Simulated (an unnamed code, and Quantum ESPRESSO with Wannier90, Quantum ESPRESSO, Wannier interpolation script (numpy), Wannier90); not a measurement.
# Do two codes agree on the Hall response of MnPt3?

The same cell of MnPt3 goes through two programs. Which numbers are robust?

Calculated with the unnamed code, and Quantum ESPRESSO with Wannier90; PBE, plane waves, spinors with spin–orbit coupling; Wannier interpolation.

## Step 1: Starting point

The structure is cubic, space group Pm-3m (No. 221). The conventional cell has a = 3.900 Å, b = 3.900 Å, c = 3.900 Å, α = 90.00°, β = 90.00°, γ = 90.00°. Nearest to Mn lie 12 Pt at 2.76 Å. Nearest to Pt lie 4 Mn at 2.76 Å and 8 Pt at 2.76 Å. Farther neighbours are not listed.

The cell is taken from the Crystallography Open Database. 

## Step 2: Self-consistent run, the unnamed code

Anomalous and spin Hall currents need spin–orbit coupling here, so the states are spinors from the start. The run fixes the density and the energy scale for the windows of the Wannier step. With the coupling on, the direction of the moments lowers the symmetry and decides which components may be finite. A path through the zone is solved too, as a test for the model.

Starting order: parallel moments, majority spin along (0.71, 0.71, 0.00).

input.yaml

```yaml
crystal:
  lattice:
    - [3.9, 0.0, 0.0]
    - [0.0, 3.9, 0.0]
    - [0.0, 0.0, 3.9]
  atoms:
    - { symbol: Mn, position: [0.0, 0.0, 0.0], spin: 3.5, spin_axis: [0.70710678, 0.70710678, 0.0] }
    - { symbol: Pt, position: [0.0, 0.5, 0.5] }
    - { symbol: Pt, position: [0.5, 0.0, 0.5] }
    - { symbol: Pt, position: [0.5, 0.5, 0.0] }
kpoints:
  mp_grid: { grid: [6, 6, 6] }
  band_path:
    path:
      - [0.0, 0.0, 0.0]
      - [0.0, 0.5, 0.0]
      - [0.5, 0.5, 0.0]
      - [0.0, 0.0, 0.0]
      - [0.5, 0.5, 0.5]
      - [0.0, 0.5, 0.0]
    npoints: 15
scf:
  occupations: { method: fermi_dirac, width: 0.05 }
  n_extra_bands: 37
  max_iter: 120
hamiltonian:
  xc: pbe
  pseudopotentials: { kind: nc_fr }
magnetization:
  noncollinear: true
  spin_orbit: true
basis:
  ecutwfc: 1040.0
output:
  write_bands: true
  eigenvalues: true
checkpoint:
  write: ck
```

The run is started by

```sh
$ dft run input.yaml --threads 8 --pin off --max-ram 16384MiB --backend cpu --events-out ev --progress --plain --runs-dir out
```

Numbers of over 12 decimals in the logs are rounded to 6 here.

What it wrote:

```text
Warning: basis.ecutwfc = 1040 eV is below the records' recommended 1306.14654 eV, and the density's cutoff is lower with it unless basis.ecutrho_ratio is high enough to keep the records' density cutoff: compare with a run at a higher cutoff
scf.n_extra_bands = 37 over 69 filled bands (N_el = 69.0): the run solves 106 bands
Engine: dft, aarch64-unknown-linux-gnu
Pseudopotentials: kind: nc_fr
[...]
k-point 0: bands = [... 65 lower, 22.4267, 22.4984, 22.5977, 22.6531, 23.0073, 23.0475, 23.0951, 23.1555, ... 33 higher]
  k-point 1: bands = [... 65 lower, 21.6722, 21.7637, 21.9577, 22.0135, 22.3445, 22.4589, 23.4573, 23.4691, ... 33 higher]
  k-point 2: bands = [... 65 lower, 20.5811, 21.1543, 21.2334, 21.4253, 22.2465, 22.3818, 22.9274, 22.9325, ... 33 higher]
  k-point 51: bands = [... 65 lower, 21.2001, 21.2700, 21.5220, 21.5512, 21.5962, 21.6667, 22.0013, 22.0512, ... 33 higher]
[key lines of the parts left out:]
SCF converged after 14 iterations
Magnetization: |M| = 4.1269 μB,  M = (+2.9182, +2.9182, -0.0000) μB
Free energy (F): -13643.751343 eV
Fermi energy:    21.712269 eV
```

The job ended after 3.7 min (8 threads of Arm Neoverse N1, shared host; peak memory 3.5 GiB; 30 min of CPU time).

This step gave:

* Fermi energy: 21.71 eV
* magnetization: 4.127 μB

The run ends ferromagnetic, in the typed pattern.

The cutoff lies under the one recommended for these potentials, to save time; total energies need not be converged at it.

## Step 3: Overlaps and projections

Hall sums need up to millions of k-points, far too many to solve directly. Wannier functions carry the Hamiltonian from a coarse mesh to any point. States in the frozen window are kept exactly on the mesh, and the wide outer window gives the s and p orbitals states to project on.

Trial orbitals: Mn 4s, Mn 4p, Mn 3d, Pt 6s, Pt 6p and Pt 5d (72 spinor functions). The windows are counted from the Fermi energy of the run before: outer to 41.2 eV above it, frozen to 3.0 eV.

input.yaml, the sections that differ from step 2:

```yaml
kpoints:
  mp_grid: { grid: [6, 6, 6] }
checkpoint:
  read: ck
  post_process_only: true
output:
  wannier:
    kmesh: [4, 4, 4]
    projections:
      - { species: Mn, l: s, shell: 4 }
      - { species: Mn, l: p, shell: 4 }
      - { species: Mn, l: d, shell: 3 }
      - { species: Pt, l: s, shell: 6 }
      - { species: Pt, l: p, shell: 6 }
      - { species: Pt, l: d, shell: 5 }
    seedname: w
    disentanglement:
      window: [11.71, 62.93]
      frozen_window: [11.71, 24.71]
      conv_tol: 1.0e-07
      mix: 1.0
    minimise: true
    conv_tol: 1.0e-05
    max_iter: 1500
    write_tb: true
    ahc: { kmesh: [12, 12, 12], sigma_tolerance_s_per_cm: 25.0 }
# crystal, scf, hamiltonian, magnetization, basis: as in step 2
```

What it wrote:

```text
[...]
Mn: the file doesn't list 4p, so it is added from the neutral free atom
Pt: the file doesn't list 6p, so it is added from the neutral free atom
[...]
Crystal: 4 atoms, lattice volume = 59.319 Å³
Basis set: ecut = 1040 eV, 4553 PW (Γ)
Bands: 106, of which v1, the nominal top of the filled ones, is band 69 counted from 1 (68 counted from 0)
Symmetry: 4 space group operations + 4 with time reversal
[...]
WARN: <dir> 5038 periodic images of 4816 elements of H(R) lie 4.88e-4 to 1.95e-3 Å beyond their element's nearest image, near the 9.77e-4 Å window within which an element is shared among its images; whether they share it moves the interpolated H(k) by 6.9e-2 eV (Frobenius norm, root mean square over the Brillouin zone); at the model's own mesh points H(k) does not change
[key lines of the parts left out:]
Magnetization: |M| = 4.1269 μB,  M = (+2.9182, +2.9182, +0.0000) μB
Free energy (F): -13643.751343 eV
Fermi energy:    21.712269 eV
```

The job ended after 13 min (8 threads; peak memory 5.5 GiB).

Numbers from this step:

* gauge-invariant spread: 55.36 Å²
* total spread: 69.25 Å²
* line searches of the spread: 49
* subspace iterations: 97
* mean miss of frozen states between mesh points: 0.003282 eV

The run warns that some states missed the solver's threshold; the test on the path below shows whether that reached the model.

## Step 4: Berry-phase sums

The Berry curvature peaks sharply where spin–orbit coupling splits states near the Fermi energy, so the sum is repeated on finer meshes, and a temperature smooths the occupation step.

A script picks the subspace from the projections, lowers the spread by a short descent, and takes spin and orbital operators from the orthonormalised projections. Pairs of states closer than 0.02 eV are damped in the spin and orbital sums (the key broadening serves the optics alone). Meshes are rounded to multiples of the Wannier mesh, and the results are averaged over the point group, which imposes its zeros and equalities. The tops of the windows are set anew from the energies on the Wannier mesh. The key l_leaves_out drops the listed p shells from the orbital operator. Vectors are given as (σ_yz, σ_zx, σ_xy). The axis is that of the majority spin, which the programs print as a positive magnetization (up less down electrons); the magnetic moment of electrons points against their spin, so papers that count along it give the other sign.

berry.in

```
seed = w
model = projections
fermi_energy = 21.71227
temperature = 300
threads = 8
electrons = 37
moments = 2.478 2.478 0.000  0.082 0.083 0.000  0.083 0.082 -0.000  0.083 0.083 -0.000
meshes = 16 16 16  36 36 36  52 52 52
reduce_mesh = true
outer_window = 11.71 62.27
frozen_window = 11.71 24.71
subspace_iterations = 15
spread_steps = 150
start = atomic
l_leaves_out = 2 7 8 9  # p shells of the metals
broadening = 0.1
plane = -0.5 -0.0 -0.5  1 0 0  0 0 1
plane_points = 61
node_window = 0.2
node_mesh = 10
tight_binding_limit = true
bands_file = bands.tsv
path = 0 0 0  0 0.5 0  0.5 0.5 0  0 0 0  0.5 0.5 0.5  0 0.5 0
check_window = 1.5
```

The run is started by

```sh
$ python berry.py berry.in
```

What it wrote:

```text
Wannier interpolation of Berry-phase quantities

 bands 176, functions 72, k-points 64 (4 4 4), neighbours 6
 states in the outer window: 128 to 143; frozen: 44 to 48
 subspace: Omega_I = 56.0815 A^2 after 15 iterations; least singular value of the projections 6.05e-02; spread descent 150 steps; share on the trial orbitals 0.9884
 total spread 70.4235 A^2
   n      centre (A)                     spread (A^2)
   1   -0.1370   -0.6141    0.0592     1.0149
   2    0.6108    0.0890   -0.0022     1.0303
   3   -0.0393   -0.0467   -0.6350     1.0191
   4    0.0101    0.0161   -0.6184     1.0263
   5    0.6641   -0.0732   -0.0153     1.0714
   6   -0.6428    0.0271   -0.0258     1.0088
[...]
sums are averaged over 8 operations of the point group (4 with time reversal)
 Fermi level of the model for 37 electrons at 300 K: 21.6776 eV (-35 meV from the typed one)

 bands on the path within 1.5 eV of the Fermi level: miss against the run's own, r.m.s. 5.4 meV, largest 29 meV (1768 levels)
 model ready after 162 s

 anomalous Hall conductivity at the Fermi level (S/cm)
   mesh            T = 0: yz          zx          xy    |  T: yz          zx          xy       seconds   points summed
   16   16   16       -656.5      -656.5         0.0  |      -746.6      -746.6         0.0      17.2      4096
   36   36   36       -818.6      -818.6         0.0  |      -791.1      -791.1         0.0      34.7      8000
   52   52   52       -745.4      -745.4         0.0  |      -794.8      -794.8         0.0      95.1     21952
 mesh 16 16 16: spin Hall z:xy x:yz y:zx     111.3     549.1     292.3; orbital    1747.9    1837.8    1710.2; Nernst  -0.279  -0.279   0.000
 mesh 36 36 36: spin Hall z:xy x:yz y:zx     114.3     528.8     276.8; orbital    1790.4    1865.2    1793.6; Nernst  -2.045  -2.045   0.000
 mesh 52 52 52: spin Hall z:xy x:yz y:zx     116.3     527.8     283.8; orbital    1757.4    1833.8    1750.1; Nernst  -1.706  -1.706   0.000
 without the off-diagonal position elements, mesh 36 36 36, at T:      -790.6      -790.6         0.0
 largest part removed by the averaging on the shifted mesh 16 16 16 (noise of model and mesh): ahc 116, shc 135, ohc 53

 at the Fermi level, T = 300 K: states below 36.998, density of states 3.345 /eV a cell
 anomalous Nernst conductivity yz zx xy (A/(m K)):    -1.706    -1.706     0.000
 plasma energies xx yy zz (eV):    5.153    5.153    5.147
 spin moment of the model (muB):    2.962    2.962    0.000
 orbital moment about the atoms (muB):   0.0179   0.0179   0.0000
 spin Hall conductivity ((hbar/e) S/cm); rows current, columns field
   x         0.0        0.0     -122.0
             0.0        0.0      527.8
           521.3     -283.8        0.0
   y         0.0        0.0     -527.8
             0.0        0.0      122.0
           283.8     -521.3        0.0
   z       158.7      116.3        0.0
          -116.3     -158.7        0.0
             0.0        0.0        0.0
 orbital (atom-centred) Hall conductivity ((hbar/e) S/cm); rows current, columns field
   x         0.0        0.0       95.8
             0.0        0.0     1833.8
           174.1    -1750.1        0.0
   y         0.0        0.0    -1833.8
             0.0        0.0      -95.8
          1750.1     -174.1        0.0
   z       -27.5     1757.4        0.0
         -1757.4       27.5        0.0
             0.0        0.0        0.0
[...]
curvature map on 61 x 61 points: largest |Omega| x y z (A^2)      267.8     1542.6      383.2

 touching points of neighbouring bands within 0.2 eV: 25 found (69 s; the search isn't exhaustive)
    k (fractional)              lower band  E-EF (eV)  Chern number
   0.0950  -0.4672   0.1140       38       0.165 line or unresolved
  -0.4646   0.0921   0.1193       38       0.154 line or unresolved
  -0.4958  -0.4940   0.4127       37       0.031 line or unresolved
  -0.4754  -0.4759   0.4999       38       0.049       -1
   0.4248   0.4193  -0.4867       38       0.180 line or unresolved
   0.3631   0.3464   0.4978       38       0.130 line or unresolved
   0.2715  -0.2714   0.4265       37       0.015 line or unresolved
  -0.3147   0.3142   0.4649       37       0.003 line or unresolved
  -0.2915   0.2908  -0.4458       37       0.004 line or unresolved
  -0.4491   0.4498   0.4682       37       0.090 line or unresolved
   0.4423  -0.4420   0.4755       37       0.089 line or unresolved
  -0.0970  -0.0957   0.0026       32      -0.135 line or unresolved
   0.2238   0.0807   0.0002       35      -0.138       +1
   0.0848   0.2252  -0.0008       35      -0.146       +1
  -0.3731  -0.3600  -0.4963       38       0.145 line or unresolved
   0.0124  -0.1875   0.0000       34      -0.015       -1
  -0.1878   0.0128  -0.0001       34      -0.016       -1
  -0.0272   0.0271  -0.2315       35      -0.121 line or unresolved
   0.0030   0.0022   0.2151       36      -0.060 line or unresolved
   0.1342   0.0210  -0.0540       32      -0.165       -1
   0.0205   0.1328  -0.0541       32      -0.158       -1
  -0.0018   0.2257  -0.0002       36      -0.095       +1
   0.2257  -0.0019  -0.0002       36      -0.095       +1
  -0.1768   0.4873  -0.0910       38      -0.062 line or unresolved
   0.4915  -0.1845  -0.0914       38      -0.092 line or unresolved

 done after 442 s
```

Elapsed: 7.4 min, on 8 threads; peak memory 0.92 GiB.

Counting electrons on the dense mesh moves the Fermi energy by -35 meV from the typed one; the mesh and smearing of the self-consistent run and the miss of the model all enter. All sums of the script use the moved value.

The model follows the run's bands within 1.5 eV of the Fermi energy to 5.4 meV r.m.s. and 29 meV at worst, inside the 50 and 400 meV that were set as limits.

On the meshes from coarse to fine the Hall conductivity along the spin axis at 300 K reads -1056, -1119 and -1124 S/cm. The last step changes it by under 1 %, so at the Fermi energy the sum has settled for this model.

T = 300 K, mesh [52, 52, 52]. The anomalous Hall conductivity, yz = zx by shift of the Fermi energy, zero at the neutral filling:

```
shift of the Fermi energy (eV)  anomalous Hall conductivity, yz = zx (S/cm)
                         -1.50                                          488
                         -1.40                                          437
                         -1.35                                          404
                         -1.25                                          183
                         -1.20                                         37.5
                         -1.10                                         -278
                         -1.00                                         -311
                         -0.95                                         -328
                         -0.85                                         -588
                         -0.75                                         -939
                         -0.70                                         -887
                         -0.60                                         -690
                         -0.55                                         -722
                         -0.45                                        -1080
                         -0.35                                        -1294
                         -0.30                                        -1418
                         -0.20                                        -1283
                         -0.10                                        -1048
                         -0.05                                         -912
                          0.00                                         -795
                          0.05                                         -682
                          0.10                                         -538
                          0.20                                         -514
                          0.30                                         -565
                          0.35                                         -537
                          0.45                                         -387
                          0.55                                         -245
                          0.60                                         -215
                          0.70                                         -203
                          0.75                                         -238
                          0.85                                         -278
                          0.95                                         -263
                          1.00                                         -229
                          1.10                                         -191
                          1.20                                         -183
                          1.25                                         -146
                          1.35                                         -2.3
                          1.40                                           11
                          1.50                                          102
```

## Step 5: Self-consistent run, Quantum ESPRESSO

The second program starts from the same cell and the same pattern of moments (typed as fractions of the valence charge, somewhat larger).

Starting order: parallel moments, majority spin along (0.71, 0.71, 0.00).

scf.in

```
&control
  calculation = 'scf', prefix = 'w', outdir = './tmp', pseudo_dir = './pseudo'
/
&system
  ibrav = 0, nat = 4, ntyp = 2
  ecutwfc = 82
  occupations = 'smearing', smearing = 'fd', degauss = 0.003675
  nbnd = 107
  noncolin = .true., lspinorb = .true.
  starting_magnetization(1) = 0.350, angle1(1) = 90.0000, angle2(1) = 45.0000
/
&electrons
  conv_thr = 1e-09, mixing_beta = 0.4, mixing_mode = 'plain', electron_maxstep = 100
/
CELL_PARAMETERS angstrom
 3.90000000 0.00000000 0.00000000
 0.00000000 3.90000000 0.00000000
 0.00000000 0.00000000 3.90000000
ATOMIC_SPECIES
 Mn 1.0 Mn.upf
 Pt 1.0 Pt.upf
ATOMIC_POSITIONS crystal
 Mn 0.00000000 0.00000000 0.00000000
 Pt 0.00000000 0.50000000 0.50000000
 Pt 0.50000000 0.00000000 0.50000000
 Pt 0.50000000 0.50000000 0.00000000
K_POINTS automatic
 6 6 6 0 0 0
```

The run is started by

```sh
$ OMP_NUM_THREADS=1 mpirun -n 8 pw.x -nk 8 -in scf.in > scf.out
```

What it wrote:

```text
[excerpt: banner, timings and solver notes left out]
Program PWSCF v.7.5 starts
     bravais-lattice index     =            0
     lattice parameter (alat)  =       7.3699  a.u.
     unit-cell volume          =     400.3045 (a.u.)^3
     number of atoms/cell      =            4
     number of atomic types    =            2
     number of electrons       =        69.00
     number of Kohn-Sham states=          107
[...]
Called by *egterg:
     Called by h_psi:
     General routines
     Parallel routines
=------------------------------------------------------------------------------=
   JOB DONE.
=------------------------------------------------------------------------------=
=------------------------------------------------------------------------------=
   JOB DONE.
=------------------------------------------------------------------------------=
[key lines of the parts left out:]
total magnetization       =     2.92     2.92    -0.00 Bohr mag/cell
!    total energy              =   -1002.79961780 Ry
the Fermi energy is    21.7131 ev
convergence has been achieved in  14 iterations
```

This step gave:

| Item | Value |
| --- | --- |
| Fermi energy | 21.71 eV |
| magnetization | 2.92, 2.92, 0 μB |
| absolute magnetization | 4.38 μB |

The run ends ferromagnetic, in the typed pattern.

(Continued in part 2 of 2.)

[Logs and program files are shortened in this print: banners, set-up blocks, solver, clock and traceback lines can be left out without a mark of their own.]

[Logs are printed without paths, hosts, clocks, repeated set-up lines and the standing remarks that a program may print on its own settings, such as how far it seeks lower states.]

[Hosts, paths, dates, database ids (printed as entryN), source tags and the programs' standing remarks are cut or masked in the printed files.]

[Where a cell is said to come from a database of computed structures, the database is the Materials Project.]

[Lattice constants of own cells that a recipe calls measured were typed without a cited source.]
